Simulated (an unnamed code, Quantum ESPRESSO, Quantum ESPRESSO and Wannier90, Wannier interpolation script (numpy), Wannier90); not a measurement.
**FeNi: intrinsic Hall effects**

How large a transverse current does the Berry curvature of FeNi drive, and how does it follow the filling?

Main program and level: Quantum ESPRESSO and Wannier90; PBE, plane waves, spinors with spin–orbit coupling; Wannier interpolation.

## (1) Set-up

Symmetry: P4/mmm, No. 123, tetragonal system. Conventional cell: a = 2.533 Å, b = 2.533 Å, c = 3.582 Å, α = 90.00°, β = 90.00°, γ = 90.00°. Nearest to Fe lie 8 Ni at 2.53 Å and 4 Fe at 2.53 Å. Nearest to Ni lie 8 Fe at 2.53 Å and 4 Ni at 2.53 Å. Farther neighbours are not listed.

The cell is taken from the Crystallography Open Database. 

## (2) SCF on spinors

Anomalous and spin Hall currents need spin–orbit coupling here, so the states are spinors from the start. The run fixes the density and the energy scale for the windows of the Wannier step. With the coupling on, the direction of the moments lowers the symmetry and decides which components may be finite.

Starting order: parallel moments, majority spin along (0.00, 0.00, 1.00).

Input file scf.in:

```
&control
  calculation = 'scf', prefix = 'w', outdir = './tmp', pseudo_dir = './pseudo'
/
&system
  ibrav = 0, nat = 2, ntyp = 2
  ecutwfc = 83
  occupations = 'smearing', smearing = 'fd', degauss = 0.003675
  nbnd = 55
  noncolin = .true., lspinorb = .true.
  starting_magnetization(1) = 0.262, angle1(1) = 0.0000, angle2(1) = 0.0000
  starting_magnetization(2) = 0.067, angle1(2) = 0.0000, angle2(2) = 0.0000
/
&electrons
  conv_thr = 1e-09, mixing_beta = 0.4, mixing_mode = 'plain', electron_maxstep = 100
/
CELL_PARAMETERS angstrom
 2.53300000 0.00000000 0.00000000
 0.00000000 2.53300000 0.00000000
 0.00000000 0.00000000 3.58200000
ATOMIC_SPECIES
 Fe 1.0 Fe.upf
 Ni 1.0 Ni.upf
ATOMIC_POSITIONS crystal
 Fe 0.00000000 0.00000000 0.00000000
 Ni 0.50000000 0.50000000 0.50000000
K_POINTS automatic
 8 8 6 0 0 0
```

The run is started by

```console
OMP_NUM_THREADS=1 mpirun -n 4 pw.x -nk 4 -in scf.in > scf.out
```

Output:

```text
[excerpt: banner, timings and solver notes left out]
Program PWSCF v.7.5 starts
     bravais-lattice index     =            0
     lattice parameter (alat)  =       4.7867  a.u.
     unit-cell volume          =     155.0931 (a.u.)^3
     number of atoms/cell      =            2
     number of atomic types    =            2
     number of electrons       =        34.00
     number of Kohn-Sham states=           55
     kinetic-energy cutoff     =      83.0000  Ry
     charge density cutoff     =     332.0000  Ry
     scf convergence threshold =      1.0E-09
     mixing beta               =       0.4000
     number of iterations used =            8  plain     mixing
     Exchange-correlation= PBE
                           (   1   4   3   4   0   0   0)
     Noncollinear calculation with spin-orbit
     celldm(1)=   4.786676  celldm(2)=   0.000000  celldm(3)=   0.000000
     celldm(4)=   0.000000  celldm(5)=   0.000000  celldm(6)=   0.000000
     crystal axes: (cart. coord. in units of alat)
               a(1) = (   1.000000   0.000000   0.000000 )
               a(2) = (   0.000000   1.000000   0.000000 )
               a(3) = (   0.000000   0.000000   1.414133 )
     reciprocal axes: (cart. coord. in units 2 pi/alat)
               b(1) = (  1.000000  0.000000  0.000000 )
               b(2) = (  0.000000  1.000000  0.000000 )
               b(3) = (  0.000000  0.000000  0.707147 )
     PseudoPot. # 1 for Fe read from file:
     ./pseudo/Fe.upf
     Pseudo is Norm-conserving + core correction, Zval = 16.0
     Generated using ONCVPSP code by D. R. Hamann
     PseudoPot. # 2 for Ni read from file:
     ./pseudo/Ni.upf
     Pseudo is Norm-conserving + core correction, Zval = 18.0
     Generated using ONCVPSP code by D. R. Hamann
     atomic species   valence    mass     pseudopotential
     Fe               16.00     1.00000     Fe( 1.00)
     Ni               18.00     1.00000     Ni( 1.00)
     16 Sym. Ops., with inversion, found
   Cartesian axes
     site n.     atom                  positions (alat units)
         1        Fe     tau(   1) = (   0.0000000   0.0000000   0.0000000  )
         2        Ni     tau(   2) = (   0.5000000   0.5000000   0.7070667  )
     number of k points=    60  Fermi-Dirac smearing, width (Ry)=  0.0037
                       cart. coord. in units 2pi/alat
        k(    1) = (   0.0000000   0.0000000   0.0000000), wk =   0.0026042
        k(    2) = (   0.0000000   0.0000000   0.1178578), wk =   0.0052083
[... cut ...]
    16.7635  16.7908  16.9386  16.9821  17.2918  17.6890  18.3871  18.3933
    18.4641  18.5496  19.7917  20.5343  21.3375  21.3455  21.8420  21.8468
    26.9067  27.3120  27.9493  28.1500  30.6334  30.6848  30.7138  30.7650
    31.0250  31.0474  31.7699  32.4889  38.9652  38.9688  39.3846
          k =-0.5000-0.5000 0.2357 (  1992 PWs)   bands (ev):
   -85.6194 -84.7885 -70.4190 -67.3998 -47.3069 -47.0276 -45.3464 -44.9536
   -44.6558 -44.4581 -37.2629 -36.8810 -36.1094 -33.8514 -33.3082 -33.0153
    13.2758  14.0141  14.0491  14.0519  14.6166  15.1850  15.2962  15.3409
    15.7099  15.7411  16.4822  16.6338  17.2086  17.2126  17.2987  17.6929
    17.8804  18.4643  19.5408  20.5347  23.2681  23.2763  23.8922  23.8939
    27.2170  27.4620  28.0097  28.0337  28.1068  28.1214  28.6093  28.6107
    29.1254  29.4872  30.2839  31.2067  42.5922  42.5957  42.8607
          k =-0.5000-0.5000-0.3536 (  1984 PWs)   bands (ev):
   -85.6193 -84.7884 -70.4190 -67.3997 -47.3066 -47.0275 -45.3460 -44.9534
   -44.6557 -44.4578 -37.2631 -36.8817 -36.1096 -33.8516 -33.3092 -33.0154
    13.5037  14.3814  14.4569  14.4886  14.8112  15.0137  15.0833  15.5964
    15.6612  15.6945  16.1363  16.4270  16.6175  16.6197  17.2877  17.3532
    17.6920  18.4662  19.3905  20.5353  25.4975  25.5475  25.6133  25.6524
    26.0274  26.1254  26.2218  26.3171  27.5934  27.7483  27.9782  28.0825
    28.0976  28.9416  29.6187  30.7137  46.6273  46.6322  46.7634
     the Fermi energy is    18.0052 ev
!    total energy              =    -586.19191205 Ry
     estimated scf accuracy    <          1.6E-10 Ry
     smearing contrib. (-TS)   =      -0.00079748 Ry
     internal energy E=F+TS    =    -586.19111457 Ry
     The total energy is F=E-TS. E is the sum of the following terms:
     one-electron contribution =    -273.73879573 Ry
     hartree contribution      =     158.11021178 Ry
     xc contribution           =     -78.41299912 Ry
     ewald contribution        =    -392.14953150 Ry
     total magnetization       =     0.00     0.00     3.40 Bohr mag/cell
     absolute magnetization    =     3.71 Bohr mag/cell
     convergence has been achieved in  13 iterations
     XML data file, charge density, pseudopotentials, collected wavefunctions
     Called by init_run:
     Called by electrons:
     Called by c_bands:
     Called by *egterg:
     Called by h_psi:
                                        0.00s GPU  (     650 calls)
     General routines
     Parallel routines
=------------------------------------------------------------------------------=
   JOB DONE.
=------------------------------------------------------------------------------=
=------------------------------------------------------------------------------=
   JOB DONE.
=------------------------------------------------------------------------------=
```

It took 38 s on 4 MPI ranks of Intel Xeon 6975P-C (Granite Rapids), shared host.

Read from the output:

```
Fermi energy           : 18.01 eV
magnetization          : 0, 0, 3.4 μB
absolute magnetization : 3.71 μB
```

Spin moment in the sphere by atom:

```csv
atom,x (μB),y (μB),z (μB),size
Fe1,0.00,0.00,2.78,2.78
Ni2,0.00,0.00,0.71,0.71
```

The run ends ferromagnetic, in the typed pattern.

## (3) Reference path

A path that lies mostly off the mesh serves as the test of the interpolation.

Input file bands.in:

```
&control
  calculation = 'bands', prefix = 'w', outdir = './tmp', pseudo_dir = './pseudo', verbosity = 'low'
/
&system
  ibrav = 0, nat = 2, ntyp = 2
  ecutwfc = 83
  occupations = 'smearing', smearing = 'fd', degauss = 0.003675
  nbnd = 55
  noncolin = .true., lspinorb = .true.
  starting_magnetization(1) = 0.262, angle1(1) = 0.0000, angle2(1) = 0.0000
  starting_magnetization(2) = 0.067, angle1(2) = 0.0000, angle2(2) = 0.0000
/
&electrons
  conv_thr = 1e-09, mixing_beta = 0.4, mixing_mode = 'plain', electron_maxstep = 100, diago_full_acc = .true.
/
CELL_PARAMETERS angstrom
 2.53300000 0.00000000 0.00000000
 0.00000000 2.53300000 0.00000000
 0.00000000 0.00000000 3.58200000
ATOMIC_SPECIES
 Fe 1.0 Fe.upf
 Ni 1.0 Ni.upf
ATOMIC_POSITIONS crystal
 Fe 0.00000000 0.00000000 0.00000000
 Ni 0.50000000 0.50000000 0.50000000
K_POINTS crystal_b
6
 0.00000000 0.00000000 0.00000000 10
 0.00000000 0.50000000 0.00000000 10
 0.50000000 0.50000000 0.00000000 10
 0.00000000 0.00000000 0.00000000 10
 0.00000000 0.00000000 0.50000000 10
 0.00000000 0.50000000 0.50000000 10
```

The run is started by

```console
OMP_NUM_THREADS=1 mpirun -n 4 pw.x -nk 4 -in bands.in > bands.out
```

Output:

```text
[excerpt: banner, timings and solver notes left out]
[banner, memory and clock lines left out]
     bravais-lattice index     =            0
     lattice parameter (alat)  =       4.7867  a.u.
     unit-cell volume          =     155.0931 (a.u.)^3
     number of atoms/cell      =            2
     number of atomic types    =            2
     number of electrons       =        34.00
     number of Kohn-Sham states=           55
     kinetic-energy cutoff     =      83.0000  Ry
     charge density cutoff     =     332.0000  Ry
     Exchange-correlation= PBE
[...]
-85.6278 -84.7972 -70.4416 -67.4244 -47.2782 -47.0148 -45.3031 -44.9379
   -44.6544 -44.4096 -37.1908 -36.8942 -36.0077 -33.7782 -33.3262 -32.8952
    12.8001  13.2069  13.9338  14.0215  15.0953  15.2128  15.3762  15.4635
    16.5010  16.6167  16.8703  17.1422  17.2400  17.2781  17.3153  17.6105
    17.6105  17.6731  17.7245  17.7435  18.6675  19.6284  19.7929  19.9886
    23.4366  23.9448  24.6772  25.1478  38.5793  38.7448  38.8386  38.9858
    41.1131  41.1519  41.3812  41.5899  42.2225  42.3662  42.7092
     XML data file, pseudopotentials, collected wavefunctions
                                        0.00s GPU  (     493 calls)
                                        0.00s GPU  (     493 calls)
```

Wall time 16 s (4 MPI ranks); 63 s of CPU time.

## (4) Non-self-consistent run

This interface needs every point of a uniform mesh, without symmetry, and many empty states for the outer window.

Input file nscf.in:

```
&control
  calculation = 'nscf', prefix = 'w', outdir = './tmp', pseudo_dir = './pseudo', verbosity = 'low'
/
&system
  ibrav = 0, nat = 2, ntyp = 2
  ecutwfc = 83
  occupations = 'smearing', smearing = 'fd', degauss = 0.003675
  nbnd = 90
  noncolin = .true., lspinorb = .true.
  starting_magnetization(1) = 0.262, angle1(1) = 0.0000, angle2(1) = 0.0000
  starting_magnetization(2) = 0.067, angle1(2) = 0.0000, angle2(2) = 0.0000
  nosym = .true., noinv = .true.
/
&electrons
  conv_thr = 1e-09, mixing_beta = 0.4, mixing_mode = 'plain', electron_maxstep = 100, diago_full_acc = .true.
/
CELL_PARAMETERS angstrom
 2.53300000 0.00000000 0.00000000
 0.00000000 2.53300000 0.00000000
 0.00000000 0.00000000 3.58200000
ATOMIC_SPECIES
 Fe 1.0 Fe.upf
 Ni 1.0 Ni.upf
ATOMIC_POSITIONS crystal
 Fe 0.00000000 0.00000000 0.00000000
 Ni 0.50000000 0.50000000 0.50000000
K_POINTS crystal
100
 0.0000000000 0.0000000000 0.0000000000 0.01000000
 0.0000000000 0.0000000000 0.2500000000 0.01000000
 0.0000000000 0.0000000000 0.5000000000 0.01000000
 ... (the rest of the uniform mesh)
```

The run is started by

```console
OMP_NUM_THREADS=1 mpirun -n 4 pw.x -nk 4 -in nscf.in > nscf.out
```

Output:

```text
[excerpt: banner, timings and solver notes left out]
[banner, memory and clock lines left out]
     bravais-lattice index     =            0
     lattice parameter (alat)  =       4.7867  a.u.
     unit-cell volume          =     155.0931 (a.u.)^3
     number of atoms/cell      =            2
     number of atomic types    =            2
     number of electrons       =        34.00
     number of Kohn-Sham states=           90
     kinetic-energy cutoff     =      83.0000  Ry
     charge density cutoff     =     332.0000  Ry
[...]
new r_m :   0.4125 (alat units)  1.9744 (a.u.) for type    2
     The potential is recalculated from file :
     ./tmp/w.save/charge-density
     Starting wfcs are   40 randomized atomic wfcs +   50 random wfcs
     Band Structure Calculation
     End of band structure calculation
     Number of k-points >= 100: set verbosity='high' to print the bands.
     the Fermi energy is    18.0842 ev
     (compare with:    18.0052 eV, computed in scf)
     XML data file, pseudopotentials, collected wavefunctions
                                        0.00s GPU  (     912 calls)
                                        0.00s GPU  (     912 calls)
```

The job ended after 58 s (4 MPI ranks; 3.9 min of CPU time).

## (5) Overlaps, projections and spin matrices

Overlaps between neighbouring points give spreads and the position operator; the spin matrices serve the spin current.

Input file pw2wan.in:

```
&inputpp
  outdir = './tmp', prefix = 'w', seedname = 'w'
  write_mmn = .true., write_amn = .true., write_spn = .true., spn_formatted = .true.
/
```

The run is started by

```console
OMP_NUM_THREADS=1 mpirun -n 4 pw2wannier90.x -in pw2wan.in > pw2wannier90.out
```

Output:

```text
[excerpt: banner, timings and solver notes left out]
[banner, memory and clock lines left out]
     Reading nscf_save data
     ./tmp/w.save/
     IMPORTANT: XC functional enforced from input :
     Exchange-correlation= PBE
                           (   1   4   3   4   0   0   0)
     Any further DFT definition will be discarded
     Please, verify this is what you really want
     Reading collected, re-writing distributed wavefunctions
      Spin CASE ( non-collinear )
  Wannier mode is: standalone
  -----------------
  *** Reading nnkp
  -----------------
[...]
0.000000    0.000000    0.000000  1  1  1    1.000000
[... cut ...]
  *** Compute  A projections
  Number of local k points =      100
  AMN calculated
  ---------------
  *** Compute  M
  ---------------
  Number of local k points =      100
  MMN calculated
  ------------------
  *** Compute  Spin
  ------------------
  Number of local k points =      100
  SPIN calculated
  *** Orbital terms are not computed
  *** SHC terms are not computed
  ----------------
  *** Write bands
  ----------------
  *** Plot info is not printed
  *** Parity info is not printed
  ------------
  *** Stop pp
  ------------
     Internal routines:
     Internal routines:
```

It took 17 s on 4 MPI ranks; 68 s of CPU time.

## (6) Subspace and localisation

Wannier90 first disentangles the subspace, then fixes the gauge.

Input file w.win:

```
num_wann = 36
num_bands = 74
exclude_bands = 1-16
dis_win_max = 69.99
dis_froz_max = 21.01
dis_num_iter = 200
dis_conv_tol = 1e-7
dis_mix_ratio = 0.8
num_iter = 200
conv_tol = 1e-6
conv_window = 4
num_print_cycles = 50
guiding_centres = true
spinors = true
spn_formatted = true
write_u_matrices = true
begin projections
f=0.000000,0.000000,0.000000:s;p;d
f=0.500000,0.500000,0.500000:s;p;d
end projections
begin unit_cell_cart
ang
 2.53300000 0.00000000 0.00000000
 0.00000000 2.53300000 0.00000000
 0.00000000 0.00000000 3.58200000
end unit_cell_cart
begin atoms_frac
Fe 0.00000000 0.00000000 0.00000000
Ni 0.50000000 0.50000000 0.50000000
end atoms_frac
mp_grid = 5 5 4
begin kpoints
 0.0000000000 0.0000000000 0.0000000000
 0.0000000000 0.0000000000 0.2500000000
 0.0000000000 0.0000000000 0.5000000000
 ... (the rest of the uniform mesh)
end kpoints
```

The run is started by

```console
OMP_NUM_THREADS=1 mpirun -n 4 wannier90.x w > wannier90.out
```

Output:

```text
[excerpt: banners, tables of k-points and intermediate centres left out]
                                    SYSTEM
                                    ------
                              Lattice Vectors (Ang)
                    a_1     2.533000   0.000000   0.000000
                    a_2     0.000000   2.533000   0.000000
                    a_3     0.000000   0.000000   3.582000
                   Unit Cell Volume:      22.98243  (Ang^3)
                        Reciprocal-Space Vectors (Ang^-1)
                    b_1     2.480531   0.000000   0.000000
                    b_2     0.000000   2.480531   0.000000
                    b_3     0.000000   0.000000   1.754100
 *----------------------------------------------------------------------------*
 |   Site       Fractional Coordinate          Cartesian Coordinate (Ang)     |
 +----------------------------------------------------------------------------+
 | fe   1   0.00000   0.00000   0.00000   |    0.00000   0.00000   0.00000    |
 | ni   1   0.50000   0.50000   0.50000   |    1.26650   1.26650   1.79100    |
 *----------------------------------------------------------------------------*
                                ------------
                                K-POINT GRID
                                ------------
             Grid size =  5 x  5 x  4      Total points =  100
 *---------------------------------- MAIN ------------------------------------*
 |  Number of Wannier Functions               :                36             |
 |  Number of Objective Wannier Functions     :                36             |
 |  Number of input Bloch states              :                74             |
[... cut ...]
  WF centre and spread    4  ( -0.105408, -0.180516, -0.563563 )     0.78641478
  WF centre and spread    5  ( -0.389366,  0.415460,  0.190208 )     0.84175754
  WF centre and spread    6  ( -0.051880, -0.553454,  0.108565 )     0.79239461
  WF centre and spread    7  (  0.250985, -0.160565,  0.495412 )     0.81282157
  WF centre and spread    8  (  0.569374,  0.230471, -0.062869 )     0.83244545
  WF centre and spread    9  ( -0.001503, -0.024733, -0.602971 )     0.79975901
  WF centre and spread   10  (  0.048754,  0.055255,  0.582802 )     0.76981586
  WF centre and spread   11  ( -0.052549,  0.024041, -0.021632 )     0.50325859
  WF centre and spread   12  (  0.016108, -0.004958, -0.023743 )     0.52380929
  WF centre and spread   13  (  0.007888,  0.031254, -0.036837 )     0.48523694
  WF centre and spread   14  (  0.009761,  0.140696, -0.178362 )     0.61969725
  WF centre and spread   15  ( -0.071588,  0.002779, -0.007122 )     0.48352068
  WF centre and spread   16  ( -0.219939, -0.057491,  0.067506 )     0.66220848
  WF centre and spread   17  (  0.207645, -0.205704, -0.012023 )     0.65412665
  WF centre and spread   18  (  0.154007, -0.082360,  0.033039 )     0.63587521
  WF centre and spread   19  (  0.891468,  1.021900,  1.372377 )     0.85385442
  WF centre and spread   20  (  0.709787,  1.244741,  1.815753 )     0.73237602
  WF centre and spread   21  (  1.640197,  1.704420,  1.606938 )     0.82297829
  WF centre and spread   22  (  1.305381,  1.241191,  2.356342 )     0.73476301
  WF centre and spread   23  (  0.935071,  1.532490,  2.211747 )     0.83815269
  WF centre and spread   24  (  1.774316,  1.111944,  1.741939 )     0.72146551
  WF centre and spread   25  (  1.645991,  0.855372,  2.019335 )     0.82326939
  WF centre and spread   26  (  1.413024,  1.819689,  1.788408 )     0.75510556
  WF centre and spread   27  (  1.191625,  1.209339,  1.706477 )     0.51409523
  WF centre and spread   28  (  1.232177,  1.270460,  1.237389 )     0.72582034
  WF centre and spread   29  (  1.378619,  1.284691,  1.777909 )     0.53829020
  WF centre and spread   30  (  1.264245,  1.266483,  1.805772 )     0.42133952
  WF centre and spread   31  (  1.282509,  1.294151,  1.764801 )     0.49754035
  WF centre and spread   32  (  1.266682,  1.277322,  1.801213 )     0.42110907
  WF centre and spread   33  (  1.277298,  1.204552,  1.785431 )     0.42615827
  WF centre and spread   34  (  1.222774,  0.797824,  1.784263 )     0.69465153
  WF centre and spread   35  (  1.158009,  1.293076,  1.874263 )     0.58003724
  WF centre and spread   36  (  1.208192,  1.370971,  1.788210 )     0.48052292
  Sum of centres and spreads ( 22.801451, 22.797017, 32.235273 )    24.14102943
         Spreads (Ang^2)       Omega I      =    18.638029863
        ================       Omega D      =     0.006121997
                               Omega OD     =     5.496877568
    Final Spread (Ang^2)       Omega Total  =    24.141029428
 Writing checkpoint file w.chk... done
 *---------------------------------------------------------------------------*
 |                               PLOTTING                                    |
 *---------------------------------------------------------------------------*
 *===========================================================================*
 *===========================================================================*
 All done: wannier90 exiting
```

This step gave:

| Property | Result |
| --- | --- |
| gauge-invariant spread | 18.64 Å² |
| diagonal spread | 0.006122 Å² |
| off-diagonal spread | 5.497 Å² |
| total spread | 24.14 Å² |

(Part 1 of 3 ends here.)

[Logs and program files are shortened in this print: banners, set-up blocks, solver, clock and traceback lines can be left out without a mark of their own.]

[Logs are printed without paths, hosts, clocks, repeated set-up lines and the standing remarks that a program may print on its own settings, such as how far it seeks lower states.]

[Hosts, paths, dates, database ids (printed as entryN), source tags and the programs' standing remarks are cut or masked in the printed files.]

[Where a cell is said to come from a database of computed structures, the database is the Materials Project.]

[Lattice constants of own cells that a recipe calls measured were typed without a cited source.]
